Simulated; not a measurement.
# ZrO2 (P4_2/nmc): the gap up the ladder of methods

What gap does each level of theory give for ZrO2 (P4_2/nmc), and in what time?

Main program and level: unnamed code; density functionals, hybrids and G0W0, plane waves, PAW.

**1. Set-up**

It takes space group P4_2/nmc (No. 137, tetragonal). Conventional cell: a = 3.596 Å, b = 3.596 Å, c = 5.177 Å, α = 90.00°, β = 90.00°, γ = 90.00°. Nearest to Zr lie 8 O at 2.08 to 2.37 Å. Nearest to O lie 4 Zr at 2.08 to 2.37 Å. Farther neighbours and most contacts between anions are not listed.

As a file:

```cif
data_structure
_symmetry_space_group_name_H-M 'P4_2/nmc:1'
_symmetry_Int_Tables_number 137
_cell_length_a 3.5961
_cell_length_b 3.5961
_cell_length_c 5.1770
_cell_angle_alpha 90.000
_cell_angle_beta 90.000
_cell_angle_gamma 90.000
_cell_volume 66.95
loop_
_atom_site_label
_atom_site_type_symbol
_atom_site_symmetry_multiplicity
_atom_site_Wyckoff_symbol
_atom_site_fract_x
_atom_site_fract_y
_atom_site_fract_z
_atom_site_occupancy
Zr1 Zr 2 a 0.00000 0.00000 0.00000 1
O1 O 4 d 0.00000 0.50000 0.20300 1
```

The cell and positions come from the Crystallography Open Database and are kept as given unless a step says otherwise. This is not the form that ZrO2 usually takes at ambient conditions.

The logs state that the PAW files were generated under PBE.

**2. LDA on the 6×6×4 mesh**

This step: DFT, LDA, plane waves, PAW; PAW set soft_1.

Input file input.yaml:

```yaml
crystal:
  lattice:
    - [3.5961, 0.0, 0.0]
    - [0.0, 3.5961, 0.0]
    - [0.0, 0.0, 5.177]
  atoms:
    - { symbol: Zr, position: [0.0, 0.0, 0.0] }
    - { symbol: Zr, position: [0.5, 0.5, 0.5] }
    - { symbol: O, position: [0.0, 0.5, 0.203] }
    - { symbol: O, position: [0.0, 0.5, 0.703] }
    - { symbol: O, position: [0.5, 0.0, 0.297] }
    - { symbol: O, position: [0.5, 0.0, 0.797] }
kpoints:
  mp_grid: { grid: [6, 6, 4] }
  band_path:
    path:
      - [0.0, 0.0, 0.0]
      - [0.0, 0.5, 0.0]
      - [0.5, 0.5, 0.0]
      - [0.0, 0.0, 0.5]
      - [0.0, 0.5, 0.5]
      - [0.5, 0.5, 0.5]
      - [0.2, 0.2, 0.0]
    npoints: 1
hamiltonian:
  xc: lda
  pseudopotentials: { kind: paw, paw: { folder: soft_1 }, xc_functional: pbe }
scf:
  occupations: { method: fixed }
  n_extra_bands: 6
output:
  eigenvalues: true
  forces: true
  stress: true
```

The run is started by

```
dft run input.yaml --threads 3 --pin off --max-ram 92160MiB --backend cuda --events-out ev --progress --plain --runs-dir out --devices 1 --max-vram 13GiB
```

Numbers of over 12 decimals in the logs are rounded to 6 here.

The program printed:

```text
scf.n_extra_bands = 6 over 24 filled bands (N_el = 48.0): the run solves 30 bands
GPUs: using 1 of 1 available (devices: 1).
Engine: dft, x86_64-unknown-linux-gnu
Pseudopotentials: kind: paw
Pseudopotential: Zr, paw, valence charge 12, recommended cutoff 420 eV (normal), soft_1/Zr.paw
Pseudopotential: O, paw, valence charge 6, recommended cutoff 420 eV (normal), soft_1/O.paw
Functional definition: SPW92
  exchange = slater_x
  correlation = pw_c
device memory: the entry about to start is reckoned to put 1.2 GiB on a device that reports 46.1 GiB free (of which the cap on the GPU budget leaves the run 13.0 GiB)
GPU FFT provider: cuFFT
GPU libraries: cuBLAS 13.8.2, cuFFT 12.4.0, cuSOLVER 12.3.4
Crystal: 6 atoms, lattice volume = 66.949 Å³
Basis set: ecut = 420 eV, 1297 PW (Γ)
Bands: 30, of which v1, the nominal top of the filled ones, is band 24 counted from 1 (23 counted from 0)
Symmetry: 16 space group operations
Space group: P42/nmc (ITA 137), of the structure as read, at distance tolerance 4.1e-5 Å
k-points: 30 of 144
Non-local potential: Zr, projectors of the file, l = 0: 3, l = 1: 2, l = 2: 2, l = 3: 1
Non-local potential: O, projectors of the file, l = 0: 2, l = 1: 2, l = 2: 1
PAW form: soft (Blöchl's): semilocal exchange-correlation on the pseudo side does not see the compensation charge
PAW frozen core: Zr, regenerated for the run's functional, and the local potential with it (the file was generated under x = pbe(κ = 0.804, μ = 0.219515), c = pbe(β = 0.066725))
PAW frozen core: O, regenerated for the run's functional, and the local potential with it (the file was generated under x = pbe(κ = 0.804, μ = 0.219515), c = pbe(β = 0.066725))
PAW one-centre angular grid: Zr, 590 points (default); XC on 64 Gauss nodes
PAW one-centre angular grid: O, 110 points (default); XC on 64 Gauss nodes
Initial density: superposition of atomic densities (chi_scale 0.1, normalization cell, long waves kept (reshape's long-wave potential 0.00 eV rms))
Initial wavefunctions: pseudopotential atomic-orbital guess
GPU buffer pool allocated for 22500 grid points (all kernels)
GPU transforms: local potential and band sums: pruned to the plane-wave sphere, on 25×25×36
Functional: x = slater, c = lda
SCF iter   1: F=—  HF=-10387.498897 eV  |F-HF|=—  |Δ(HF+E_count)|=         —  Δρ=5.36e-2  dr2=1.62e0  ethr=3.10e-3  ⟨swp⟩=4.0  Hψ=3449  notcnv=0  defer=66
preconditioner: auto → Resta (q_TF=auto, 2.581 Å⁻¹)  ε∞=4.2  [insulator: Δε(μ)=4.023 eV  Ē_g=16.781 eV  n_scr=20 (ndim 8)  ℏωp=30.1 eV  f_vac=0.000  ε∞_Penn≈4.2]
SCF iter   2: F=—  HF=-10387.304745 eV  |F-HF|=—  |Δ(HF+E_count)|=   1.94e-1  Δρ=3.12e-2  dr2=4.76e-1  ethr=3.10e-3  ⟨swp⟩=2.0  Hψ=1202  notcnv=0  defer=117
SCF iter   3: F=—  HF=-10387.235090 eV  |F-HF|=—  |Δ(HF+E_count)|=   6.97e-2  Δρ=1.49e-2  dr2=1.58e-1  ethr=9.91e-4  ⟨swp⟩=2.0  Hψ=1290  notcnv=0  defer=90
SCF iter   4: F=—  HF=-10387.199418 eV  |F-HF|=—  |Δ(HF+E_count)|=   3.57e-2  Δρ=2.95e-3  dr2=5.43e-3  ethr=3.29e-4  ⟨swp⟩=2.0  Hψ=1375  notcnv=0  defer=119
SCF iter   5: F=—  HF=-10387.200061 eV  |F-HF|=—  |Δ(HF+E_count)|=   6.43e-4  Δρ=5.66e-4  dr2=1.85e-4  ethr=1.13e-5  ⟨swp⟩=2.0  Hψ=1200  notcnv=0  defer=120
SCF iter   6: F=—  HF=-10387.200162 eV  |F-HF|=—  |Δ(HF+E_count)|=   1.01e-4  Δρ=1.24e-4  dr2=7.45e-6  ethr=3.86e-7  ⟨swp⟩=2.0  Hψ=1242  notcnv=0  defer=60
SCF iter   7: F=—  HF=-10387.200162 eV  |F-HF|=—  |Δ(HF+E_count)|=   4.21e-7  Δρ=8.73e-6  dr2=2.91e-8  ethr=2.08e-10  ⟨swp⟩=9.7  Hψ=4759  notcnv=0
SCF iter   8: F=-10387.200162 eV  HF=-10387.200162 eV  |F-HF|=2.44e-10  |Δ(HF+E_count)|=   2.72e-8  Δρ=8.24e-7  dr2=2.40e-10  ethr=6.07e-11  ⟨swp⟩=2.0  Hψ=2854  notcnv=0
SCF 1 converged in 8 iterations: F = -10387.200162 eV  dr2 = 2.40e-10
[...]
device memory: the entry about to start is reckoned to put 1.0 GiB on a device that reports 46.0 GiB free (of which the cap on the GPU budget leaves the run 13.0 GiB)
NSCF: frozen V_eff on 7 k-points
SCF converged after 8 iterations
Free energy (F): -10387.200162 eV
Harris-Foulkes:  -10387.200162 eV  (|F-HF|=2.44e-10)
Internal energy: -10387.200162 eV  (E = F + TS)
E sigma→0 (E₀):  -10387.200162 eV
Fermi energy:    10.888372 eV
--- Per-component energies (eV) ---
  E_band       = -151.833102
  E_kinetic    = 1306.390796
  E_local      = -2277.629874  (includes V_loc(G=0)·N_el)
  E_nonlocal   = 369.000121
  E_hartree    = 776.197600
  E_xc         = -592.285756
  E_vxc        = -731.629580  (∫ρ·V_xc dr)
  E_paw        = -6323.134293  (= ΣΔE_a)
  E_vpaw       = -370.363052  (= ΣTr[D̂ρ^β])
  E_aug_tail   = 0.003162  (compensation charges beyond the density's cutoff)
  E_ewald      = -3646.870405
  E_core_change = 1.128486  (= ΣΔE_core)
  E_smearing   = -0.000000  (= −TS)
  E_closure    = -0.000000  (closes the sum)
  Σ components = -10387.200162   (vs F -10387.200162, Δ=0.00e0)
--- Forces (eV/Å), atoms counted from 1 ---
  atom   1  Zr     0.00000000     0.00000000     0.00000000
  atom   2  Zr     0.00000000     0.00000000    -0.00000000
  atom   3  O      0.00000000     0.00000000    -0.08581032
  atom   4  O      0.00000000     0.00000000    -0.08581032
  atom   5  O      0.00000000     0.00000000     0.08581032
  atom   6  O      0.00000000     0.00000000     0.08581032
  max |Σ_I F_I| component: 1.39e-17 eV/Å
--- Stress (GPa, compression-positive) ---
       -7.878545       0.000000       0.000000
        0.000000      -7.878545       0.000000
        0.000000       0.000000      -6.852158
  P = ⅓ Tr σ = -7.5364 GPa (-75.364 kbar)
--- Band table (eV; the first three rows and the last of 30) ---
  k-point 0: bands = [... 20 lower, 10.3376, 10.7755, 10.7755, 10.7871, 14.8163, 15.3010, 15.9471, 16.1004, ... 2 higher]
  k-point 1: bands = [... 20 lower, 10.0858, 10.0858, 10.8207, 10.8207, 14.9766, 15.5437, 15.8778, 16.0186, ... 2 higher]
  k-point 2: bands = [... 20 lower, 10.4054, 10.4054, 10.8656, 10.8656, 15.3971, 15.3971, 15.9652, 15.9652, ... 2 higher]
  k-point 29: bands = [... 20 lower, 9.5095, 9.5095, 10.8629, 10.8629, 15.9983, 15.9983, 16.3931, 16.3931, ... 2 higher]
```

Run time: 5.1 s. Hardware: 1 × NVIDIA H100 80GB HBM3 (shared by 6 runs) with 3 threads of AMD EPYC 7R13 (Zen 3), shared host; peak memory 0.91 GiB.

Reading the cycles: dr2 is the Hartree energy of the density residual (eV), the measure of convergence; HF is the Harris–Foulkes estimate of the energy, which meets the free energy F at convergence.

This step gave:

```yaml
pressure: -7.536 GPa
gap: 3.913 eV
valence_top_at: k = (0.200, 0.200, 0.000)
conduction_bottom_at: Γ
least_direct_gap: 4.029 eV
```

Over mesh and listed points the gap is 3.913 eV, from k = (0.200, 0.200, 0.000) to k = Γ. The least direct gap found is 4.029 eV, at k = Γ. On the 6×6×4 mesh alone the same run gives 3.928 eV, so that mesh misses an edge of LDA: 3.928 − 3.913 = +0.015 eV. The pressure in this cell is -8 GPa; the cell is kept.

**3. PBE on the 6×6×4 mesh**

Levels along a band path and on the mesh show where this functional puts the band edges.

This step: DFT, PBE, plane waves, PAW; PAW set soft_1.

Input file input.yaml:

```yaml
crystal:
  lattice:
    - [3.5961, 0.0, 0.0]
    - [0.0, 3.5961, 0.0]
    - [0.0, 0.0, 5.177]
  atoms:
    - { symbol: Zr, position: [0.0, 0.0, 0.0] }
    - { symbol: Zr, position: [0.5, 0.5, 0.5] }
    - { symbol: O, position: [0.0, 0.5, 0.203] }
    - { symbol: O, position: [0.0, 0.5, 0.703] }
    - { symbol: O, position: [0.5, 0.0, 0.297] }
    - { symbol: O, position: [0.5, 0.0, 0.797] }
kpoints:
  mp_grid: { grid: [6, 6, 4] }
  band_path:
    path:
      - [[0.0, 0.0, 0.0], [0.0, 0.5, 0.0], [0.5, 0.5, 0.0], [0.0, 0.0, 0.0], [0.0, 0.0, 0.5], [0.0, 0.5, 0.5], [0.5, 0.5, 0.5], [0.0, 0.0, 0.5]]
      - [[0.0, 0.5, 0.0], [0.0, 0.5, 0.5]]
      - [[0.5, 0.5, 0.0], [0.5, 0.5, 0.5]]
    npoints: 10
hamiltonian:
  xc: pbe
  pseudopotentials: { kind: paw, paw: { folder: soft_1 } }
scf:
  occupations: { method: fermi_dirac, width: 0.02 }
  n_extra_bands: 6
output:
  eigenvalues: true
  forces: true
  stress: true
  write_density: true
  write_potential: true
  elf: true
  volumetric_format: npy
```

The program printed:

```text
[...]
GPUs: using 1 of 1 available (devices: 1).
[...]
GPU FFT provider: cuFFT
GPU libraries: cuBLAS 13.8.2, cuFFT 12.4.0, cuSOLVER 12.3.4
Crystal: 6 atoms, lattice volume = 66.949 Å³
Basis set: ecut = 420 eV, 1297 PW (Γ), exchange–correlation on 50×50×72 points (8 copies of the dense FFT grid, shifted against one another)
Bands: 30, of which v1, the nominal top of the filled ones, is band 24 counted from 1 (23 counted from 0)
Symmetry: 16 space group operations
[...]
k-points: 30 of 144
[...]
GPU buffer pool allocated for 22500 grid points (all kernels)
[...]
SCF iter   1: F=—  HF=-10648.066571 eV  |F-HF|=—  |Δ(HF+E_count)|=         —  Δρ=5.97e-2  dr2=2.22e0  ethr=3.10e-3  ⟨swp⟩=5.9  Hψ=3721  notcnv=0
[...]
atom   1  Zr     0.00000000     0.00000000    -0.00000000
  atom   2  Zr     0.00000000     0.00000000     0.00000000
  atom   3  O      0.00000000     0.00000000    -0.04744151
  atom   4  O      0.00000000     0.00000000    -0.04744151
  atom   5  O      0.00000000     0.00000000     0.04744151
  atom   6  O      0.00000000     0.00000000     0.04744151
  max |Σ_I F_I| component: 4.16e-17 eV/Å
--- Stress (GPa, compression-positive) ---
        4.916058       0.000000       0.000000
        0.000000       4.916058       0.000000
        0.000000       0.000000       5.889817
  P = ⅓ Tr σ = 5.2406 GPa (52.406 kbar)
--- Band table (eV; the first three rows and the last of 30) ---
  k-point 0: bands = [... 20 lower, 10.7261, 11.1513, 11.1513, 11.1525, 15.2874, 15.8091, 16.3963, 16.5369, ... 2 higher]
  k-point 1: bands = [... 20 lower, 10.4524, 10.4524, 11.1948, 11.1948, 15.4442, 16.0376, 16.3215, 16.4660, ... 2 higher]
  k-point 2: bands = [... 20 lower, 10.7685, 10.7685, 11.2379, 11.2379, 15.8543, 15.8543, 16.4266, 16.4266, ... 2 higher]
  k-point 29: bands = [... 20 lower, 9.8833, 9.8833, 11.2333, 11.2333, 16.4406, 16.4406, 16.8489, 16.8489, ... 2 higher]
[key lines of the parts left out:]
SCF converged after 8 iterations
Free energy (F): -10647.875955 eV
Fermi energy:    13.297090 eV
```

It took 8.2 s on 1 × NVIDIA H100 80GB HBM3 (shared by 6 runs) with 3 threads; peak memory 0.93 GiB; 6.9 s of CPU time.

This step gave:

- pressure: 5.241 GPa
- filled bands: 24
- gap: 4.019 eV
- valence top at: k = (0.200, 0.200, 0.000)
- conduction bottom at: Γ
- least direct gap: 4.135 eV

Over mesh and path the gap is 4.019 eV, from k = (0.200, 0.200, 0.000) to k = Γ. The least direct gap found is 4.135 eV, at k = Γ. On the 6×6×4 mesh alone the same run gives 4.034 eV, so that mesh misses an edge of PBE: 4.034 − 4.019 = +0.015 eV. The pressure in this cell is 5 GPa; the cell is kept. PBE against LDA: 4.019 − 3.913 = +0.106 eV, with the same mesh, files and cutoff, and both edges at the same k points.

**4. PBE+SOC on the 6×6×4 mesh**

This run has two-component orbitals with spin-orbit coupling.

This step: DFT, PBE with spin-orbit coupling, plane waves, PAW; PAW set soft_1.

Input file input.yaml:

```yaml
crystal:
  lattice:
    - [3.5961, 0.0, 0.0]
    - [0.0, 3.5961, 0.0]
    - [0.0, 0.0, 5.177]
  atoms:
    - { symbol: Zr, position: [0.0, 0.0, 0.0] }
    - { symbol: Zr, position: [0.5, 0.5, 0.5] }
    - { symbol: O, position: [0.0, 0.5, 0.203] }
    - { symbol: O, position: [0.0, 0.5, 0.703] }
    - { symbol: O, position: [0.5, 0.0, 0.297] }
    - { symbol: O, position: [0.5, 0.0, 0.797] }
kpoints:
  mp_grid: { grid: [6, 6, 4] }
  band_path:
    path:
      - [0.0, 0.0, 0.0]
      - [0.0, 0.5, 0.0]
      - [0.5, 0.5, 0.0]
      - [0.0, 0.0, 0.5]
      - [0.0, 0.5, 0.5]
      - [0.5, 0.5, 0.5]
      - [0.2, 0.2, 0.0]
    npoints: 1
hamiltonian:
  xc: pbe
  pseudopotentials: { kind: paw_fr, paw: { folder: soft_1 } }
scf:
  occupations: { method: fixed }
  n_extra_bands: 12
magnetization:
  noncollinear: true
  spin_orbit: true
output:
  eigenvalues: true
  forces: true
  stress: true
```

The program printed:

```text
[...]
GPUs: using 1 of 1 available (devices: 1).
[...]
non-collinear run that drives no moment, with spin-orbit: no starting moment large enough to seed its density (crystal.atoms[].spin), no starting occupations that ask for one, no magnetisation constraint and no magnetic field, so the semilocal B_xc is pinned to zero
[...]
k-point 1: bands = [... 44 lower, 11.1883, 11.1883, 11.2023, 11.2023, 15.4462, 15.4462, 16.0389, 16.0389, ... 8 higher]
  k-point 2: bands = [... 44 lower, 11.2387, 11.2387, 11.2387, 11.2387, 15.8561, 15.8561, 15.8561, 15.8561, ... 8 higher]
  k-point 29: bands = [... 44 lower, 11.2335, 11.2335, 11.2335, 11.2335, 16.4393, 16.4393, 16.4393, 16.4393, ... 8 higher]
[key lines of the parts left out:]
SCF converged after 8 iterations
Magnetization: |M| = 0.0000 μB,  M = (+0.0000, +0.0000, +0.0000) μB
Free energy (F): -10649.590719 eV
Fermi energy:    11.256681 eV
P = ⅓ Tr σ = 5.2308 GPa (52.308 kbar)
```

The job ended after 20 s (1 × NVIDIA H100 80GB HBM3 (shared by 6 runs) with 3 threads; peak memory 0.92 GiB; 6.3 s of CPU time).

Numbers from this step:

* pressure: 5.231 GPa
* gap: 4.018 eV
* valence top at: k = (0.200, 0.200, 0.000)
* conduction bottom at: Γ
* least direct gap: 4.120 eV

Over mesh and listed points the gap is 4.018 eV, from k = (0.200, 0.200, 0.000) to k = Γ. The least direct gap found is 4.120 eV, at k = Γ. On the 6×6×4 mesh alone the same run gives 4.033 eV, so that mesh misses an edge of PBE+SOC: 4.033 − 4.018 = +0.015 eV. The pressure in this cell is 5 GPa; the cell is kept. PBE+SOC against PBE: 4.018 − 4.019 = −0.001 eV, with the same mesh, set of files (read in its fully relativistic form for the spin-orbit run) and cutoff, and both edges at the same k points. The spin-orbit run sees mesh and listed points alone, so its gap is an upper bound: the coupling can move an edge off these points, and the change over the zone, its sign included where it is small, is not known.

**5. HSE06 on the 4×4×4 mesh**

HSE06 mixes in a quarter of exact exchange at short range.

This step: DFT, HSE06, plane waves, PAW; PAW set soft_1.

input.yaml: that of step 4 with these lines changed.

```diff
@@ -13,3 +13,3 @@
 kpoints:
-  mp_grid: { grid: [6, 6, 4] }
+  mp_grid: { grid: [4, 4, 4] }
   band_path:
@@ -25,13 +25,8 @@
 hamiltonian:
-  xc: pbe
-  pseudopotentials: { kind: paw_fr, paw: { folder: soft_1 } }
+  xc: hse06
+  pseudopotentials: { kind: paw, paw: { folder: soft_1 } }
 scf:
   occupations: { method: fixed }
-  n_extra_bands: 12
-magnetization:
-  noncollinear: true
-  spin_orbit: true
+  n_extra_bands: 6
 output:
   eigenvalues: true
-  forces: true
-  stress: true
```

The program printed:

```text
[...]
GPUs: using 1 of 1 available (devices: 1).
[...]
davidson cushion auto → on  (no smearing: the cushion is to keep the highest requested band from converging to the state above it; pin scf.eigensolver.cushion to override)
[...]
GPU FFT provider: cuFFT
GPU libraries: cuBLAS 13.8.2, cuFFT 12.4.0, cuSOLVER 12.3.4
Crystal: 6 atoms, lattice volume = 66.949 Å³
Basis set: ecut = 420 eV, 1297 PW (Γ)
[...]
Fermi energy:    10.206437 eV
[...]
--- Band table (eV; the first three rows and the last of 18) ---
  k-point 0: bands = [... 20 lower, 9.6953, 10.0806, 10.1119, 10.1119, 15.8872, 16.3880, 17.0373, 17.2866, ... 2 higher]
  k-point 1: bands = [... 20 lower, 9.3231, 9.3231, 10.1592, 10.1592, 16.0615, 16.6415, 17.0432, 17.1241, ... 2 higher]
  k-point 2: bands = [... 20 lower, 9.6487, 9.6487, 10.2064, 10.2064, 16.5189, 16.5189, 17.0808, 17.0808, ... 2 higher]
  k-point 17: bands = [... 20 lower, 8.7560, 8.7560, 10.2016, 10.2016, 17.1497, 17.1497, 17.5264, 17.5264, ... 2 higher]
[key lines of the parts left out:]
Free energy (F): -10652.233228 eV
```

It took 25 s on 1 × NVIDIA H100 80GB HBM3 (shared by 6 runs) with 3 threads; peak memory 1.3 GiB.

Numbers from this step:

| Item | Value |
| --- | --- |
| gap | 5.681 eV |
| valence top at | Z |
| conduction bottom at | Γ |
| least direct gap | 5.775 eV |
| exact-exchange fraction | 0.25 |

Over mesh and listed points the gap is 5.681 eV, from k = (0.000, 0.000, 0.500) to k = Γ. The least direct gap found is 5.775 eV, at k = Γ. HSE06 against PBE: 5.681 − 4.019 = +1.662 eV. The runs also differ in mesh (6×6×4 and 4×4×4), and the valence top lies at another k point, so how much of this comes from the functional alone is not known.

**6. PBE0 on the 4×4×4 mesh**

PBE0 mixes in a quarter of exact exchange at all distances.

This step: DFT, PBE0, plane waves, PAW; PAW set soft_1.

input.yaml: that of step 5 with these lines changed.

```diff
@@ -25,3 +25,3 @@
 hamiltonian:
-  xc: hse06
+  xc: pbe0
   pseudopotentials: { kind: paw, paw: { folder: soft_1 } }
```

The program printed:

```text
[...]
GPUs: using 1 of 1 available (devices: 1).
[...]
GPU FFT provider: cuFFT
GPU libraries: cuBLAS 13.8.2, cuFFT 12.4.0, cuSOLVER 12.3.4
Crystal: 6 atoms, lattice volume = 66.949 Å³
Basis set: ecut = 420 eV, 1297 PW (Γ)
Bands: 30, of which v1, the nominal top of the filled ones, is band 24 counted from 1 (23 counted from 0)
Symmetry: 16 space group operations
[...]
k-points: 18 of 64
[...]
Fermi energy:    9.821817 eV
[...]
--- Band table (eV; the first three rows and the last of 18) ---
  k-point 0: bands = [... 20 lower, 9.3085, 9.6952, 9.7280, 9.7280, 16.2623, 16.7674, 17.4223, 17.6775, ... 2 higher]
  k-point 1: bands = [... 20 lower, 8.9296, 8.9296, 9.7749, 9.7749, 16.4395, 17.0242, 17.4324, 17.5111, ... 2 higher]
  k-point 2: bands = [... 20 lower, 9.2585, 9.2585, 9.8216, 9.8216, 16.9030, 16.9030, 17.4697, 17.4697, ... 2 higher]
  k-point 17: bands = [... 20 lower, 8.3551, 8.3551, 9.8218, 9.8218, 17.5380, 17.5380, 17.9183, 17.9183, ... 2 higher]
[key lines of the parts left out:]
Free energy (F): -10652.049561 eV
```

Wall time 17 s (1 × NVIDIA H100 80GB HBM3 (shared by 6 runs) with 3 threads); peak memory 1.3 GiB; 23 s of CPU time.

Numbers from this step:

```yaml
gap: 6.441 eV
valence_top_at: A
conduction_bottom_at: Γ
least_direct_gap: 6.534 eV
exact_exchange_fraction: 0.25
```

Over mesh and listed points the gap is 6.441 eV, from k = (0.500, 0.500, 0.500) to k = Γ. The least direct gap found is 6.534 eV, at k = Γ. PBE0 against HSE06: 6.441 − 5.681 = +0.760 eV. Mesh, set of files and cutoff are the same, but the valence top lies at another k point, so this need not be the shift of one pair of states.

(Part 1 of 2 ends here.)

[Paths, hosts, dates, memory and timing lines, banners, echoed tables and standing remarks are left out of the program output.]

[Logs are printed without paths, hosts, clocks, repeated set-up lines and the standing remarks that a program may print on its own settings, such as how far it seeks lower states.]

[Runs of the session that timed out or met a known fault of the program may be left out.]

[Cells called generated may have been cut or substituted from an entry of the Crystallography Open Database or the Materials Project.]

[Hosts, paths, dates, database ids (printed as entryN), source tags and the programs' standing remarks are cut or masked in the printed files.]

[Where an RPA ε∞ is given, it is that of the G0W0 mesh and is not shown converged in it. Names of k-points follow the symmetry that the program found, which can be lower than the space group named. Band edges on a path are those of the sampled points; other points can move an edge, and change direct to indirect where valleys lie close.]

[Hybrid gaps are those of their k-mesh and are not shown converged in it.]
